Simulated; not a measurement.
# AlN under uniaxial strain along [110]

How do the gap, the valleys and the masses of AlN change under stress along [110]? The cell was relaxed beforehand at this level; its volume lies 2.4 % under that of the starting entry.

Calculated with an electronic-structure code; DFT r2SCAN, scalar-relativistic, plane waves, PAW; PAW set soft_1.

## 1. Set-up

It takes space group Fm-3m (No. 225, cubic). The conventional cell has a = 4.037 Å, b = 4.037 Å, c = 4.037 Å, α = 90.00°, β = 90.00°, γ = 90.00°. Nearest to Al lie 6 N at 2.02 Å. N has 6 Al at 2.02 Å nearest. Farther neighbours and most contacts between anions are not listed.

## 2. Tighter thresholds

The runs that follow take small differences, which need a base closer to rest than an ordinary relaxation gives.

Input file input.yaml:

```yaml
crystal:
  lattice:
    - [0.0, 2.0182883827, 2.0182883827]
    - [2.0182883827, 0.0, 2.0182883827]
    - [2.0182883827, 2.0182883827, 0.0]
  atoms:
    - { symbol: Al, position: [0.5, 0.5, 0.5] }
    - { symbol: "N", position: [0.0, 0.0, 0.0] }
kpoints:
  mp_grid: { grid: [8, 8, 8] }
hamiltonian:
  xc: r2scan
  pseudopotentials: { kind: paw, paw: { folder: soft_1 } }
scf:
  occupations: { method: fixed }
output:
  forces: true
  stress: true
  eigenvalues: true
basis:
  ecutwfc: 600.0
relax:
  adjacent_minimum: "off"
  f_tol: 0.001
  max_steps: 60
  cell: { stress_tol: 0.01 }
```

The run is started by

```
$ dft run input.yaml --threads 4 --pin off --max-ram 9216MiB --backend cpu --events-out ev --progress --plain --runs-dir out
```

Numbers of over 12 decimals in the logs are rounded to 6 here.

The program printed:

```text
Engine: dft, aarch64-unknown-linux-gnu
Pseudopotentials: kind: paw
Pseudopotential: Al, paw, valence charge 3, recommended cutoff 500 eV (meta_gga), soft_1/Al.paw
Pseudopotential: N, paw, valence charge 5, recommended cutoff 500 eV (meta_gga), soft_1/N.paw
Functional definition: r2SCAN
  parameter k0 = 0.174
  parameter k1 = 0.065
  parameter a1 = 4.9479
[...]
--- Relaxed structure (1 steps of the walk, 1 accepted, 1 SCFs on fresh bases) ---
  F+E_penalty+E_count = -928.15714929 eV   max|allowed force component| = 2.169e-30 eV/Å   (the final SCF, on the basis selected at the relaxed cell)
  cell:  # Å, volume = 16.4429 Å³
    - [0.0, 2.0182883827, 2.0182883827]
    - [2.0182883827, 0.0, 2.0182883827]
    - [2.0182883827, 2.0182883827, 0.0]
  atoms:
    - { symbol: Al, position: [0.500000, 0.500000, 0.500000] }
    - { symbol: N, position: [0.0, 0.0, 0.0] }
[key lines of the parts left out:]
SCF converged after 4 iterations
Free energy (F): -928.157149 eV
Fermi energy:    11.098577 eV
P = ⅓ Tr σ = -0.0099 GPa (-0.099 kbar)
```

Elapsed: 0.73 s, on 4 threads of Arm Neoverse V2, shared host; peak memory 0.27 GiB.

Little changed from the start: no atom moved by 0.005 Å and no cell edge by 0.1 %.

Numbers from this step:

```
free energy                         : -928.1571 eV
pressure                            : -0.009908 GPa
energy per atom                     : -464.0786 eV
volume per atom                     : 8.221 Å³/atom
VBM k                               : 0, 0, 0
CBM k                               : 0, -0.5, -0.5
gap on the ground-state mesh        : 5.524 eV
direct gap on the ground-state mesh : 6.535 eV
```

## 3. Cell, strain +0 %

A single point: the atoms stay put, and the electrons are solved self-consistently.

The unstrained member of the series.

input.yaml, as its differences from that of step 2:

```diff
@@ -14,3 +14,3 @@
 scf:
-  occupations: { method: fixed }
+  occupations: { method: gaussian, width: 0.02 }
 output:
@@ -21,6 +21 @@
   ecutwfc: 600.0
-relax:
-  adjacent_minimum: "off"
-  f_tol: 0.001
-  max_steps: 60
-  cell: { stress_tol: 0.01 }
```

The program printed:

```text
[...]
Crystal: 2 atoms, lattice volume = 16.443 Å³
Basis set: ecut = 600 eV, 537 PW (Γ), exchange–correlation on 96×96×96 points (64 copies of the dense FFT grid, shifted against one another)
Bands: 8, of which v1, the nominal top of the filled ones, is band 4 counted from 1 (3 counted from 0)
Symmetry: 48 space group operations
[...]
k-points: 29 of 512
[...]
Free energy (F): -928.157149 eV
[...]
Internal energy: -928.157149 eV  (E = F + TS)
E sigma→0 (E₀):  -928.157149 eV
Fermi energy:    13.860780 eV
[...]
--- Stress (GPa, compression-positive) ---
       -0.009773       0.000000      -0.000000
        0.000000      -0.009773       0.000000
       -0.000000      -0.000000      -0.009773
  P = ⅓ Tr σ = -0.0098 GPa (-0.098 kbar)
--- Band table (eV; the first three rows and the last of 29) ---
[...]
[key lines of the parts left out:]
SCF converged after 7 iterations
```

It took 0.43 s on 4 threads; peak memory 0.25 GiB; 1.2 s of CPU time.

The pressure is -0.01 GPa.

The run ends at a pressure of -0.01 GPa.

## 4. Band edges, strain +0 %

Central differences along 13 directions give the curvature at each extremum. Two step lengths are used, which the caption names.

input.yaml, the sections that differ from step 3:

```yaml
scf:
  occupations: { method: gaussian, width: 0.01 }
  n_extra_bands: 8
output:
  eigenvalues: true
  eigenstates:
    kpoints:
      - [0.0, -0.5, -0.5]
      - [0.0, -0.497430235, -0.497430235]
      - [0.002569765, -0.5, -0.497430235]
      - [0.002569765, -0.497430235, -0.5]
      - [0.001817098, -0.498182902, -0.496365804]
      - [-0.001817098, -0.498182902, -0.5]
      - [0.001817098, -0.496365804, -0.498182902]
      - [-0.001817098, -0.5, -0.498182902]
      [... 98 more points cut here ...]
checkpoint:
  read: start.run
  write: ck
  compress: false
  write_wavefunctions: false
  write_every: 100000
# crystal, kpoints, hamiltonian, basis: as in step 3
```

The program printed:

```text
[...]
Crystal: 2 atoms, lattice volume = 16.443 Å³
Basis set: ecut = 600 eV, 537 PW (Γ), exchange–correlation on 96×96×96 points (64 copies of the dense FFT grid, shifted against one another)
Bands: 12, of which v1, the nominal top of the filled ones, is band 4 counted from 1 (3 counted from 0)
Symmetry: 48 space group operations
[...]
k-points: 29 of 512
[...]
Fermi energy:    13.860764 eV
[...]
--- Band table (eV; the first three rows and the last of 29) ---
  k-point 0: bands = [-7.3332, 11.0986, 11.0986, 11.0986, 17.6335, 24.0189, 24.0189, 24.0189, ... 4 higher]
  k-point 1: bands = [-7.0085, 9.5737, 10.9003, 10.9003, 18.5081, 22.9704, 24.4830, 24.4830, ... 4 higher]
  k-point 2: bands = [-6.0897, 6.6484, 10.4687, 10.4687, 18.8240, 23.3016, 24.3565, 24.3565, ... 4 higher]
  k-point 28: bands = [-2.9649, 5.2584, 5.2584, 7.1419, 20.1979, 22.7978, 22.7978, 24.4659, ... 4 higher]
[key lines of the parts left out:]
SCF converged after 2 iterations
Free energy (F): -928.157149 eV
```

Run time: 0.61 s. Hardware: 4 threads; peak memory 0.23 GiB; 1.9 s of CPU time.

Principal masses from central differences at 0.008 and 0.03 1/Å; none where several bands meet, where no mass tensor could be fitted or where the gap at the point is too small for a parabola. Band extrema:

| band | point | k1 | k2 | k3 | valleys in the zone | degeneracy | E - E_VBM (eV) | direct gap there (eV) | m1 (m_e) | m2 (m_e) | m3 (m_e) | DOS mass of one valley (m_e) | conductivity mass (m_e) | non-parabolicity (1/eV) |
| --- | --- | --- | --- | --- | --- | --- | --- | --- | --- | --- | --- | --- | --- | --- |
| conduction | X | 0 | -0.5 | -0.5 | 3 | 1 | 5.524 | 8.429 | 0.346 | 0.346 | 0.598 | 0.415 | 0.403 | - |
| valence | Γ | 0 | 0 | 0 | 1 | 3 | 0 | 6.535 | - | - | - | - | - | - |

The gap is 5.524 eV. Spin–orbit coupling, left out, would remix the top valence bands.

## 5. Cell, strain -0.5 %

The strain along the axis is imposed. The two axes across it are adjusted in a few runs until their stresses vanish, with the ions relaxed where symmetry leaves them free; the last run is shown.

The cell differs from the one that the last finished run ended in (c 2.854 → 2.840 Å; other edges change by under 0.2 %).

input.yaml, the sections that differ from step 4:

```yaml
crystal:
  lattice:
    - [-0.0043418493, 2.0125387901, 2.0226847195]
    - [2.0125387901, -0.0043418493, 2.0226847195]
    - [2.0081969408, 2.0081969408, 0.0]
  atoms:
    - { symbol: Al, position: [0.5, 0.5, 0.5] }
    - { symbol: "N", position: [0.0, 0.0, 0.0] }
scf:
  occupations: { method: gaussian, width: 0.02 }
output:
  forces: true
  stress: true
  eigenvalues: true
# kpoints, hamiltonian, basis: as in step 4
# checkpoint: removed
```

The program printed:

```text
[...]
Crystal: 2 atoms, lattice volume = 16.385 Å³
Basis set: ecut = 600 eV, 537 PW (Γ), exchange–correlation on 96×96×96 points (64 copies of the dense FFT grid, shifted against one another)
Bands: 8, of which v1, the nominal top of the filled ones, is band 4 counted from 1 (3 counted from 0)
Symmetry: 8 space group operations
[...]
k-points: 95 of 512
[...]
Free energy (F): -928.156403 eV
[...]
Internal energy: -928.156403 eV  (E = F + TS)
E sigma→0 (E₀):  -928.156403 eV
Fermi energy:    13.933331 eV
[...]
--- Stress (GPa, compression-positive) ---
        1.478180       1.482116       0.000000
        1.482116       1.478180       0.000000
        0.000000       0.000000       0.003625
  P = ⅓ Tr σ = 0.9867 GPa (9.867 kbar)
--- Band table (eV; the first three rows and the last of 95) ---
[...]
[key lines of the parts left out:]
SCF converged after 7 iterations
```

It took 0.75 s on 4 threads; peak memory 0.27 GiB; 2.5 s of CPU time.

With a free strain of -0.07 % and +0.22 %, built into this cell, the stress on the free axes is gone.

## 6. Band edges, strain -0.5 %

input.yaml, the sections that differ from step 5:

```yaml
scf:
  occupations: { method: gaussian, width: 0.01 }
  n_extra_bands: 8
output:
  eigenvalues: true
  eigenstates:
    kpoints:
      - [0.0, 0.5, 0.5]
      - [-5.528e-06, 0.502562444, 0.502556916]
      - [0.002562444, 0.499994472, 0.502556916]
      - [0.002575362, 0.502575362, 0.5]
      - [0.001808012, 0.501808012, 0.503616025]
      - [-0.001815831, 0.501815831, 0.5]
      - [0.001817147, 0.503632978, 0.501808012]
      - [-0.001824965, 0.499990865, 0.501808012]
      [... 151 more points cut here ...]
checkpoint:
  read: start.run
  write: ck
  compress: false
  write_wavefunctions: false
  write_every: 100000
# crystal, kpoints, hamiltonian, basis: as in step 5
```

The program printed:

```text
[...]
Crystal: 2 atoms, lattice volume = 16.385 Å³
Basis set: ecut = 600 eV, 537 PW (Γ), exchange–correlation on 96×96×96 points (64 copies of the dense FFT grid, shifted against one another)
Bands: 12, of which v1, the nominal top of the filled ones, is band 4 counted from 1 (3 counted from 0)
Symmetry: 8 space group operations
[...]
k-points: 95 of 512
[...]
Fermi energy:    13.933334 eV
[...]
--- Band table (eV; the first three rows and the last of 95) ---
  k-point 0: bands = [-7.3154, 11.1053, 11.1677, 11.1732, 17.7354, 24.0345, 24.0371, 24.1736, ... 4 higher]
  k-point 1: bands = [-6.9886, 9.6456, 10.9099, 10.9656, 18.5971, 23.0642, 24.5133, 24.5373, ... 4 higher]
  k-point 2: bands = [-6.0634, 6.7132, 10.4845, 10.5186, 18.8822, 23.4096, 24.3660, 24.4406, ... 4 higher]
  k-point 94: bands = [-3.1059, 3.5426, 8.2140, 8.3074, 16.7290, 17.1796, 26.6027, 30.0213, ... 4 higher]
[key lines of the parts left out:]
SCF converged after 2 iterations
Free energy (F): -928.156403 eV
```

Elapsed: 1 s, on 4 threads; peak memory 0.26 GiB.

Principal masses from central differences at 0.008 and 0.03 1/Å; none where several bands meet, where no mass tensor could be fitted or where the gap at the point is too small for a parabola; none for the valence maximum, since another band lies close below it and the curvature changes within a few kT or between the two step lengths. Band extrema:

| band | point | k1 | k2 | k3 | valleys in the zone | degeneracy | E - E_VBM (eV) | direct gap there (eV) | m1 (m_e) | m2 (m_e) | m3 (m_e) | DOS mass of one valley (m_e) | conductivity mass (m_e) | non-parabolicity (1/eV) |
| --- | --- | --- | --- | --- | --- | --- | --- | --- | --- | --- | --- | --- | --- | --- |
| conduction | X | 0 | 0.5 | 0.5 | 2 | 1 | 5.52 | 8.438 | 0.34 | 0.341 | 0.569 | 0.404 | 0.393 | - |
| conduction | X | 0.5 | 0.5 | 0 | 1 | 1 | 5.556 | 8.421 | 0.263 | 0.466 | 0.584 | 0.415 | 0.392 | - |
| valence | Γ | 0 | 0 | 0 | 1 | 1 | 0 | 6.562 | - | - | - | - | - | - |

The gap is 5.520 eV, -4 meV against the first member of the series.

## 7. Cell, strain +0.5 %

The cell differs from the one that the last finished run ended in (c 2.840 → 2.869 Å, α 60.2 → 59.8°, β 60.2 → 59.8°; other edges change by under 0.2 %).

input.yaml, the sections that differ from step 6:

```yaml
crystal:
  lattice:
    - [0.0043418493, 2.0240379753, 2.0138920459]
    - [2.0240379753, 0.0043418493, 2.0138920459]
    - [2.0283798246, 2.0283798246, 0.0]
  atoms:
    - { symbol: Al, position: [0.5, 0.5, 0.5] }
    - { symbol: "N", position: [0.0, 0.0, 0.0] }
scf:
  occupations: { method: gaussian, width: 0.02 }
output:
  forces: true
  stress: true
  eigenvalues: true
# kpoints, hamiltonian, basis: as in step 6
# checkpoint: removed
```

The program printed:

```text
[...]
Crystal: 2 atoms, lattice volume = 16.501 Å³
Basis set: ecut = 600 eV, 537 PW (Γ), exchange–correlation on 96×96×96 points (64 copies of the dense FFT grid, shifted against one another)
Bands: 8, of which v1, the nominal top of the filled ones, is band 4 counted from 1 (3 counted from 0)
Symmetry: 8 space group operations
[...]
k-points: 95 of 512
[...]
Free energy (F): -928.156416 eV
[...]
Internal energy: -928.156416 eV  (E = F + TS)
E sigma→0 (E₀):  -928.156416 eV
Fermi energy:    13.793852 eV
[...]
--- Stress (GPa, compression-positive) ---
       -1.428084      -1.435430      -0.000000
       -1.435430      -1.428084      -0.000000
       -0.000000      -0.000000      -0.011485
  P = ⅓ Tr σ = -0.9559 GPa (-9.559 kbar)
--- Band table (eV; the first three rows and the last of 95) ---
[...]
[key lines of the parts left out:]
SCF converged after 7 iterations
```

Run time: 0.73 s. Hardware: 4 threads; peak memory 0.3 GiB; 2.5 s of CPU time.

With a free strain of +0.07 % and -0.22 %, built into this cell, the stress on the free axes is gone.

## 8. Band edges, strain +0.5 %

input.yaml, the sections that differ from step 7:

```yaml
scf:
  occupations: { method: gaussian, width: 0.01 }
  n_extra_bands: 8
output:
  eigenvalues: true
  eigenstates:
    kpoints:
      - [0.0, 0.5, 0.5]
      - [5.528e-06, 0.502577085, 0.502582613]
      - [0.002577085, 0.500005528, 0.502582613]
      - [0.002564167, 0.502564167, 0.5]
      - [0.001826183, 0.501826183, 0.503652367]
      - [-0.001818365, 0.501818365, 0.5]
      - [0.001817049, 0.503635414, 0.501826183]
      - [-0.001809231, 0.500009135, 0.501826183]
      [... 151 more points cut here ...]
checkpoint:
  read: start.run
  write: ck
  compress: false
  write_wavefunctions: false
  write_every: 100000
# crystal, kpoints, hamiltonian, basis: as in step 7
```

The program printed:

```text
[...]
Crystal: 2 atoms, lattice volume = 16.501 Å³
Basis set: ecut = 600 eV, 537 PW (Γ), exchange–correlation on 96×96×96 points (64 copies of the dense FFT grid, shifted against one another)
Bands: 12, of which v1, the nominal top of the filled ones, is band 4 counted from 1 (3 counted from 0)
Symmetry: 8 space group operations
[...]
k-points: 95 of 512
[...]
Fermi energy:    13.793840 eV
[...]
--- Band table (eV; the first three rows and the last of 95) ---
  k-point 0: bands = [-7.3508, 11.0237, 11.0312, 11.0917, 17.5300, 23.8674, 24.0011, 24.0060, ... 4 higher]
  k-point 1: bands = [-7.0283, 9.5028, 10.8354, 10.8905, 18.4172, 22.8779, 24.4308, 24.4526, ... 4 higher]
  k-point 2: bands = [-6.1157, 6.5844, 10.4191, 10.4529, 18.7653, 23.1935, 24.2728, 24.3474, ... 4 higher]
  k-point 94: bands = [-3.1234, 3.5202, 8.0823, 8.1742, 16.4960, 17.0241, 26.4987, 29.7316, ... 4 higher]
[key lines of the parts left out:]
SCF converged after 2 iterations
Free energy (F): -928.156416 eV
```

It took 1 s on 4 threads; peak memory 0.27 GiB.

Principal masses from central differences at 0.008 and 0.03 1/Å; none where several bands meet, where no mass tensor could be fitted or where the gap at the point is too small for a parabola. Band extrema:

| band | point | k1 | k2 | k3 | valleys in the zone | degeneracy | E - E_VBM (eV) | direct gap there (eV) | m1 (m_e) | m2 (m_e) | m3 (m_e) | DOS mass of one valley (m_e) | conductivity mass (m_e) | non-parabolicity (1/eV) |
| --- | --- | --- | --- | --- | --- | --- | --- | --- | --- | --- | --- | --- | --- | --- |
| conduction | X | 0 | 0.5 | 0.5 | 2 | 1 | 5.462 | 8.354 | 0.338 | 0.339 | 0.572 | 0.403 | 0.392 | - |
| conduction | X | 0.5 | 0.5 | 0 | 1 | 1 | 5.404 | 8.322 | 0.274 | 0.44 | 0.57 | 0.409 | 0.39 | - |
| valence | Γ | 0 | 0 | 0 | 1 | 1 | 0 | 6.438 | 0.255 | 0.955 | 5.24 | 1.08 | 0.581 | - |

The gap is 5.404 eV, -120 meV against the first member of the series.

## 9. Cell, strain -1 %

The cell differs from the one that the last finished run ended in (c 2.869 → 2.826 Å, α 59.8 → 60.3°, β 59.8 → 60.3°; other edges change by under 0.2 %).

input.yaml, the sections that differ from step 8:

```yaml
crystal:
  lattice:
    - [-0.0087075313, 2.0068130302, 2.0271837749]
    - [2.0068130302, -0.0087075313, 2.0271837749]
    - [1.9981054989, 1.9981054989, 0.0]
  atoms:
    - { symbol: Al, position: [0.5, 0.5, 0.5] }
    - { symbol: "N", position: [0.0, 0.0, 0.0] }
scf:
  occupations: { method: gaussian, width: 0.02 }
output:
  forces: true
  stress: true
  eigenvalues: true
# kpoints, hamiltonian, basis: as in step 8
# checkpoint: removed
```

The program printed:

```text
[...]
Crystal: 2 atoms, lattice volume = 16.328 Å³
Basis set: ecut = 600 eV, 537 PW (Γ), exchange–correlation on 96×96×96 points (64 copies of the dense FFT grid, shifted against one another)
Bands: 8, of which v1, the nominal top of the filled ones, is band 4 counted from 1 (3 counted from 0)
Symmetry: 8 space group operations
[...]
k-points: 95 of 512
[...]
Free energy (F): -928.154094 eV
[...]
Internal energy: -928.154094 eV  (E = F + TS)
E sigma→0 (E₀):  -928.154094 eV
Fermi energy:    14.005096 eV
[...]
--- Stress (GPa, compression-positive) ---
        3.019672       3.019679       0.000000
        3.019679       3.019672       0.000000
        0.000000       0.000000      -0.000025
  P = ⅓ Tr σ = 2.0131 GPa (20.131 kbar)
--- Band table (eV; the first three rows and the last of 95) ---
[...]
[key lines of the parts left out:]
SCF converged after 7 iterations
```

Run time: 0.75 s. Hardware: 4 threads; peak memory 0.28 GiB; 2.5 s of CPU time.

With a free strain of -0.14 % and +0.44 %, built into this cell, the stress on the free axes is gone.

(Continued in part 2 of 3.)

[Launcher and loader lines and one remark on files are left out of these logs.]

[Logs are printed without paths, hosts, clocks, repeated set-up lines and the standing remarks that a program may print on its own settings, such as how far it seeks lower states.]

[Hosts, paths, dates, database ids (printed as entryN), source tags and the programs' standing remarks are cut or masked in the printed files.]
